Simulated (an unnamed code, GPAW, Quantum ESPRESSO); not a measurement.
# Bands by layer and vacuum level of monolayer T-PbI2, part 8 of 8

Wanted: the bands by layer, the work function or ionisation potential, and valence spectra of monolayer T-PbI2. Spin–orbit coupling is left out of the bands unless a step names it.

unnamed code, Quantum ESPRESSO 7.5 and GPAW 26.7.0; DFT, LDA, plane-wave PAW, default files, scalar-relativistic (the session's first sound run).

So far, gap on the k-mesh (eV): step 2 (the crystal that the slab is cut from, LDA) 2.18; step 3 (relaxing the atoms, LDA) 2.21; step 4 (bands by layer, LDA) 2.21; step 5 (the same cell in Quantum ESPRESSO) 2.20; step 9 (the same cell in GPAW, LDA, GPAW) 2.19.

## (10) GPAW with atomic orbitals (continued)

Level of this step: DFT, LDA, PAW datasets of GPAW, numerical atomic orbitals (LCAO), scalar-relativistic (GPAW).

A(k,E), total over k along the path and E. Zero: valence-band maximum.

Ten even steps from '0' (0.0 eV⁻¹) to '9' (6.7 eV⁻¹), each cell a mean:
```
000000332335444201232322200000
000000002310000232100000000000
000000000012222000000000000000
000000000000000000000000000000
000000000000000000000000000000
000000000000000000000000000000
000000000000000000000000000000
222211221100000011000000000122
111111111233333212333211233211
453333456889987666666688756664
011333343246666642000000000110
000132103510001334553222320000
123212452000000022012233333321
754453200000000000220000002347
111100000000000000002232332221
000000000000000000000000000000
000000000000000000000000000000
000000000000000000000000000000
000000000000000000000000000000
000000000000000000000000000000
000000000000000000000000000000
000000000000000000000000000000
```
Columns: k along the path (Å⁻¹) from 0 to 2.14; rows upwards: E (eV) from -6.16 to 3.43.

Peaks of A(k,E) at the labelled points: for each region the eleven nearest the zero at most, each over 6 % of that point's highest, and the highest may be left out; weight and spread sum the levels within three half widths or 0.3 eV, so near peaks share levels. Peaks of the spectral function, the first 40 of 45 rows:

| point | weight on | E (eV) | A (1/eV) | weight near the peak | rms spread of levels (eV) |
| --- | --- | --- | --- | --- | --- |
| K | total | -2.62 | 12.4 | 2 | 0 |
| K | total | -2.26 | 6.49 | 1 | 0 |
| K | total | -0.82 | 12.33 | 2 | 0 |
| K | total | 0 | 6.421 | 1 | 0 |
| K | top | -2.62 | 3.431 | 0.552 | 0 |
| K | top | -2.26 | 2.297 | 0.357 | 0 |
| K | top | -0.82 | 4.259 | 0.691 | 0 |
| K | top | 0 | 2.282 | 0.356 | 0 |
| K | middle | -2.62 | 2.545 | 0.414 | 0 |
| K | middle | -0.82 | 0.987 | 0.16 | 0 |
| K | middle | 0 | 0.927 | 0.145 | 0 |
| Γ | total | -0.98 | 13.76 | 5 | 0.116 |
| Γ | total | -0.72 | 14.58 | 6 | 0.19 |
| Γ | total | -0.42 | 6.863 | 1 | 0 |
| Γ | total | 2.26 | 6.346 | 1 | 0 |
| Γ | total | 3.36 | 12.75 | 2 | 0 |
| Γ | top | -0.98 | 4.45 | 1.662 | 0.118 |
| Γ | top | -0.72 | 5.144 | 1.882 | 0.174 |
| Γ | top | -0.42 | 1.576 | 0.22 | 0 |
| Γ | top | 2.26 | 1.402 | 0.221 | 0 |
| Γ | top | 3.36 | 1.65 | 0.258 | 0 |
| Γ | middle | -0.98 | 1.593 | 0.475 | 0.109 |
| Γ | middle | -0.82 | 1.151 | 0.475 | 0.109 |
| Γ | middle | -0.74 | 0.983 | 0.475 | 0.109 |
| Γ | middle | -0.42 | 1.66 | 0.255 | 0 |
| Γ | middle | 2.26 | 0.868 | 0.135 | 0 |
| Γ | middle | 3.36 | 6.37 | 1 | 0 |
| M | total | -3 | 6.391 | 1 | 0 |
| M | total | -1.98 | 6.42 | 2 | 0.136 |
| M | total | -1.7 | 6.628 | 2 | 0.136 |
| M | total | -0.74 | 12.74 | 3 | 0.109 |
| M | total | -0.5 | 6.943 | 3 | 0.109 |
| M | total | 3.36 | 6.158 | 1 | 0 |
| M | top | -3 | 1.758 | 0.275 | 0 |
| M | top | -1.98 | 1.751 | 0.561 | 0.136 |
| M | top | -1.7 | 1.912 | 0.561 | 0.136 |
| M | top | -0.74 | 4.359 | 0.997 | 0.107 |
| M | top | -0.5 | 2.171 | 0.997 | 0.107 |
| M | top | 3.36 | 1.217 | 0.198 | 0 |
| M | middle | -3 | 1.211 | 0.19 | 0 |

From the valence-band maximum. The planar mean, electrostatic potential by z:

| z (Å) | planar mean, electrostatic potential (eV) |
| --- | --- |
| 0.0 | 6.30 |
| 0.5 | 6.30 |
| 1.0 | 6.30 |
| 1.5 | 6.30 |
| 2.0 | 6.30 |
| 2.5 | 6.30 |
| 3.0 | 6.30 |
| 3.5 | 6.30 |
| 4.0 | 6.30 |
| 4.5 | 6.30 |
| 5.0 | 6.29 |
| 5.5 | 6.26 |
| 6.0 | 6.05 |
| 6.5 | 4.88 |
| 7.0 | 0.174 |
| 7.5 | -8.76 |
| 8.0 | -5.47 |
| 8.5 | -0.831 |
| 9.0 | -5.93 |
| 9.5 | -8.94 |
| 10.0 | -2.00 |
| 10.5 | -2.31 |
| 11.0 | -9.28 |
| 11.5 | -3.87 |
| 12.0 | 3.53 |
| 12.5 | 5.74 |
| 13.0 | 6.21 |
| 13.5 | 6.29 |
| 14.0 | 6.29 |
| 14.5 | 6.30 |
| 15.0 | 6.30 |
| 15.5 | 6.30 |
| 16.0 | 6.30 |
| 16.5 | 6.30 |
| 17.0 | 6.30 |
| 17.5 | 6.30 |
| 18.0 | 6.30 |
| 18.5 | 6.30 |

The DOS has structure finer than the step of the table below, so its rows give means over 1 eV, whole bins alone (the curve runs from -17.2 to 7.99 eV). Peaks (eV: height): -15.8: 43.0, -11.2: 9.17, -1.8: 6.85, -0.7: 12.3, 4.3: 6.52.

DOS against E, zero at the valence-band maximum; means over each step:

| E (eV) | DOS (states/eV/cell) |
| --- | --- |
| -16 | 10.00 |
| -15 | 0.00266 |
| -14 | 0 |
| -13 | 0 |
| -12 | 1.12 |
| -11 | 2.88 |
| -10 | 0 |
| -9 | 0 |
| -8 | 0.0802 |
| -7 | 1.89 |
| -6 | 0.0322 |
| -5 | 0 |
| -4 | 0 |
| -3 | 1.37 |
| -2 | 3.46 |
| -1 | 5.19 |
| 0 | 1.98 |
| 1 | 0 |
| 2 | 0.0552 |
| 3 | 1.26 |
| 4 | 3.44 |
| 5 | 1.25 |
| 6 | 0 |

Levels are drawn here with a half width of 0.05 eV, so heights of A(k,E) don't compare between steps with other widths.

## (11) The programs side by side

Same cell, functional and SCF mesh; potentials, basis and cutoffs are each program's own. Levels count from each run's own zero. The LCAO run uses a double-zeta polarised basis, which isn't converged: its levels can miss those of plane waves by tenths of an eV or more, filled ones included.

| quantity | unnamed code | QE | GPAW | GPAW LCAO |
| --- | --- | --- | --- | --- |
| ionisation potential, upper face (eV) | 6.56 | 6.57 | 6.55 | 6.30 |
| level at K (eV) | -2.57 | - | -2.59 | -2.61 |
| level at K (eV) | -2.21 | - | -2.24 | -2.27 |
| level at K (eV) | -0.80 | - | -0.82 | -0.81 |
| level at K (eV) | 0.00 | - | 0.00 | 0.00 |
| level at Γ (eV) | -0.96 | - | -0.98 | -0.98 |
| level at Γ (eV) | -0.85 | - | -0.87 | -0.82 |
| level at Γ (eV) | -0.68 | - | -0.70 | -0.73 |
| level at Γ (eV) | -0.48 | - | -0.48 | -0.42 |
| level at M (eV) | -1.68 | - | -1.70 | -1.70 |
| level at M (eV) | -0.73 | - | -0.74 | -0.73 |
| level at M (eV) | -0.69 | - | -0.70 | -0.73 |
| level at M (eV) | -0.54 | - | -0.54 | -0.50 |

## (12) What came out

```json
{
 "ionisation potential": "6.56 eV",
 "electron affinity (Kohn–Sham)": "4.35 eV"
}
```

**Reading.** The valence top of monolayer T-PbI2 lies 6.56 eV below the vacuum and the lowest empty level 4.35 eV. The gap on the path is indirect, from K to Γ. At 21.2 eV the valence spectrum has its highest listed peaks within 9.75 eV at 0.1 eV (I 5p), 0.7 eV (I 5p), 1.8 eV (I 5p) and 2.2 eV (I 5p). At 1486.7 eV the valence spectrum has its highest listed peaks within 13 eV at 0.1 eV (I 5p), 0.7 eV (I 5p), 1.7 eV (I 5p), 2.2 eV (I 5p) and 11.3 eV (I 5s), and the deeper Pb 5d line at 15.7 eV is higher still (without the spin–orbit splitting that a measurement shows). The shell named is the one with most of the intensity, cross sections included, not always the one with most states there. The plane-wave programs agree on the ionisation potential, upper face to 0.02 eV. Over the 12 levels in this table, those of GPAW differ from the unnamed code's by 0.014 eV on average and 0.023 eV at most, matching each to the nearest level within 0.3 eV. Over the 12 levels in this table, those of GPAW LCAO differ from the unnamed code's by 0.032 eV on average and 0.055 eV at most, matching each to the nearest level within 0.3 eV. The structure comes from a computed Materials Project entry, not from a measurement. The in-plane lattice is the parent's, not this functional's own, and band edges are sensitive to such strain. Semilocal functionals put filled localised shells such as Pb 5d too near the top of the filled states. Spin–orbit coupling is left out, which matters for the heavy atoms here. The affinity uses the Kohn–Sham gap, which is too small, so the true affinity is lower and the true ionisation potential usually higher.

Measured cost of this study's runs, whether or not they are used above (PbI2, 3 atoms, k-mesh 6×6×1), on shared hosts:

| program | run | level | cutoff | hardware | wall time |
| --- | --- | --- | --- | --- | --- |
| unnamed code | SCF, states at listed k-points, fields at the nuclei and DOS | LDA | 420 eV | 8 threads of AMD EPYC 7B13 (Zen 3) | 4.2 s |

Each time is that of one step. Some steps read the files of earlier runs, which need not all be listed here.

[Logs are printed without paths, hosts, clocks, repeated set-up lines and the standing remarks that a program may print on its own settings, such as how far it seeks lower states.]

[Hosts, paths, dates, database ids (printed as entryN), source tags and the programs' standing remarks are cut or masked in the printed files.]

[Maps of the electrostatic potential energy from the unnamed code leave out the sawtooth potential of an applied field or a dipole correction, so their vacuum need not be flat; work functions include it.]
